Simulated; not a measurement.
# From response functions to U, by hand: CrTe4Au

What arithmetic lies between the response of the shell of CrTe4Au and its U?

Main program and level: unnamed code; PBE, U by linear response; plane waves, U on orthogonalised atomic orbitals unless named otherwise, collinear spin, no spin–orbit coupling.

## Step 1: Set-up

It takes space group P2/m (No. 10, monoclinic). The conventional cell has a = 5.608 Å, b = 4.042 Å, c = 7.573 Å, α = 90.00°, β = 91.10°, γ = 90.00°. Nearest to Cr lie 6 Te at 2.75 to 2.77 Å. Te has 2 Au at 2.69 Å and 1 Cr at 2.75 Å nearest. Nearest to Te lie 2 Cr at 2.77 Å and 1 Te at 2.85 Å and 1 Au at 3.32 Å. Au has 6 Te at 2.69 to 3.32 Å nearest. Farther neighbours and most contacts between anions are not listed.

As a file:

```cif
data_structure
_symmetry_space_group_name_H-M 'P2/m'
_symmetry_Int_Tables_number 10
_cell_length_a 5.6079
_cell_length_b 4.0416
_cell_length_c 7.5731
_cell_angle_alpha 90.000
_cell_angle_beta 91.096
_cell_angle_gamma 90.000
_cell_volume 171.61
loop_
_atom_site_label
_atom_site_type_symbol
_atom_site_symmetry_multiplicity
_atom_site_Wyckoff_symbol
_atom_site_fract_x
_atom_site_fract_y
_atom_site_fract_z
_atom_site_occupancy
Cr1 Cr 1 f 0.00000 0.50000 0.50000 1
Te1 Te 2 n 0.78514 0.50000 0.17000 1
Te2 Te 2 m 0.70269 0.00000 0.61606 1
Au1 Au 1 a 0.00000 0.00000 0.00000 1
```

The cell comes from a database of computed structures, and need not be the one that the compound takes in experiment.

## Step 2: The response run

File input.yaml:

```yaml
crystal:
  lattice:
    - [5.607899173, 0.0, 0.0]
    - [0.0, 4.04164281, 0.0]
    - [-0.144877854, 0.0, 7.571683356]
  atoms:
    - { symbol: Cr, position: [0.0, 0.5, 0.5], spin: 3.9 }
    - { symbol: Te, position: [0.78514469, 0.5, 0.16999537] }
    - { symbol: Te, position: [0.70268527, 0.0, 0.61605974] }
    - { symbol: Te, position: [0.21485531, 0.5, 0.83000463] }
    - { symbol: Te, position: [0.29731473, 0.0, 0.38394026] }
    - { symbol: Au, position: [0.0, 0.0, 0.0] }
magnetization:
  spin_polarized: true
kpoints:
  mp_grid: { grid: [3, 6, 3] }
hamiltonian:
  xc: pbe
  hubbard:
    sites: [{ species: Cr, l: d, u_eff: linear-response }]
    projectors: ortho-atomic
    lr: { qmesh: [1, 2, 1] }
scf:
  occupations: { method: fermi_dirac, width: 0.05 }
output:
  eigenvalues: true
```

Run with:

```bash
dft run input.yaml --threads 8 --pin off --max-ram 14336MiB --backend cpu --events-out ev --progress --plain --runs-dir out
```

Numbers of over 12 decimals in the logs are rounded to 6 here.

The program printed:

```text
Engine: dft, aarch64-unknown-linux-gnu
Pseudopotentials: kind: paw
Pseudopotential: Cr, paw, valence charge 14, recommended cutoff 420 eV (normal), Cr.paw
Pseudopotential: Te, paw, valence charge 16, recommended cutoff 420 eV (normal), Te.paw
Pseudopotential: Au, paw, valence charge 19, recommended cutoff 420 eV (normal), Au.paw
Functional definition: PBE
  parameter kappa = 0.804
[...]
k-point 1 ↑: bands = [... 45 lower, 8.1044, 8.1711, 8.4252, 9.0257, 9.4623, 10.5581, 11.6129, 11.8007, ... 8 higher]
  k-point 2 ↑: bands = [... 45 lower, 7.8103, 8.1840, 8.4954, 8.8101, 9.1690, 10.9953, 10.9992, 11.3110, ... 8 higher]
  k-point 19 ↓: bands = [... 45 lower, 8.9283, 9.1596, 10.6322, 10.9526, 12.3176, 13.4659, 13.7972, 14.0154, ... 8 higher]
Occupation matrices written to <dir>
[key lines of the parts left out:]
SCF converged after 14 iterations
Magnetization: 3.0407 μB (50.0203 up, 46.9797 down)
Free energy (F): -44445.708017 eV
Fermi energy:    9.989599 eV
```

Elapsed: 1.9 min, on 8 threads of Arm Neoverse V1, shared host; peak memory 2 GiB; 14 min of CPU time.

The cell holds one Cr shell, so at each wavevector the bare response χ₀ and the screened one χ are single numbers (electrons per eV of shift):

| q (fractions) | weight | χ₀ | χ |
| --- | --- | --- | --- |
| 0 0 0 | 0.5 | -0.6399 | -0.1855 |
| 0 -0.5 0 | 0.5 | -0.7126 | -0.1841 |

## Step 3: U from the wavevectors

In the supercell that the mesh stands for, the matrices χ₀ and χ are diagonal in q. The on-site element of χ₀⁻¹ − χ⁻¹ is then the weighted mean of 1/χ₀(q) − 1/χ(q):

| q | 1/χ₀ | 1/χ | difference (eV) | × weight |
| --- | --- | --- | --- | --- |
| 0 0 0 | -1.563 | -5.391 | 3.828 | 1.914 |
| 0 -0.5 0 | -1.403 | -5.432 | 4.029 | 2.014 |

The sum is U = 3.93 eV.

## Step 4: A self-consistent U

input.yaml: that of step 2 with these lines changed.

```diff
@@ -15,3 +15,3 @@
 kpoints:
-  mp_grid: { grid: [3, 6, 3] }
+  mp_grid: { grid: [3, 5, 3] }
 hamiltonian:
@@ -19,5 +19,5 @@
   hubbard:
-    sites: [{ species: Cr, l: d, u_eff: linear-response }]
+    sites: [{ species: Cr, l: d, u_eff: self-consistent }]
     projectors: ortho-atomic
-    lr: { qmesh: [1, 2, 1] }
+    lr: { max_cycles: 12 }
 scf:
```

The program printed:

```text
[...]
LR-U cycle 1: input U_eff = [0.000] eV
Crystal: 6 atoms, lattice volume = 171.613 Å³
Basis set: ecut = 420 eV, 3389 PW (Γ)
Bands: 61, of which v1, the nominal top of the filled ones, is band 49 counted from 1 (48 counted from 0)
Symmetry: 4 space group operations
[...]
k-points: 15 of 45
[...]
Starting moments: Σ|m| = 3.9 μB on 1 of 6 sites
[...]
k-point 1 ↑: bands = [... 45 lower, 8.0906, 8.1697, 8.4029, 9.0216, 9.4583, 10.5186, 11.6118, 11.8016, ... 8 higher]
  k-point 2 ↑: bands = [... 45 lower, 7.9341, 8.1011, 8.3096, 8.8086, 8.8702, 10.6388, 10.8943, 11.2946, ... 8 higher]
  k-point 14 ↓: bands = [... 45 lower, 8.8491, 9.3680, 10.7252, 10.8667, 12.4051, 13.7417, 14.0977, 14.2646, ... 8 higher]
Occupation matrices written to <dir>
[key lines of the parts left out:]
SCF converged after 14 iterations
Magnetization: 3.0552 μB (50.0276 up, 46.9724 down)
Free energy (F): -44445.474636 eV
Fermi energy:    9.984026 eV
```

Run time: 62 s. Hardware: 8 threads; peak memory 0.98 GiB.

This run (PBE, one cell, self-consistent) fed each U back as the input of the next response:

| cycle | U in (eV) | U out (eV) |
| --- | --- | --- |
| 1 | 0 | 3.782 |
| 2 | 3.782 | 4.402 |
| 3 | 4.402 | 4.502 |
| last | ? | ? |

Take U out as linear in U in through cycles 2 and 3: the slope is (4.502 − 4.402) / (4.402 − 3.782) = 0.161, and the fixed point U = (4.402 − (0.161) × 3.782) / (1 − (0.161)) = 4.52 eV.

## Step 5: Results

- U by hand: 3.93 eV
- the program's plain matrix element: 3.93 eV
- the U that it reports: 3.93 eV
- fixed point from cycles 2 and 3: 4.52 eV
- U after 5 cycles: 4.52 eV

The hand sum gives 3.93 eV against the program's plain element of 3.93 eV. The point q = 0 alone, where all images are shifted together, would give 3.83 eV. Inverting the averaged responses instead, 1/⟨χ₀⟩ − 1/⟨χ⟩ = 3.93 eV, leaves out how a shift on one site moves its neighbours. The line through two cycles predicts 4.52 eV; the run ended at 4.52 eV after 5 cycles. A slope between 0 and 1 makes the cycles close in from one side. That run uses one cell, so its U is not converged with the distance between images. U belongs to the state on which the response was measured and to the projectors (ortho-atomic); the state printed in the log is the closing SCF at the computed U.

[Logs and program files are shortened in this print: banners, set-up blocks, solver, clock and traceback lines can be left out without a mark of their own.]

[Logs are printed without paths, hosts, clocks, repeated set-up lines and the standing remarks that a program may print on its own settings, such as how far it seeks lower states.]

[Hosts, paths, dates, database ids (printed as entryN), source tags and the programs' standing remarks are cut or masked in the printed files.]

[Where a cell is said to come from a database of computed structures, the database is the Materials Project.]
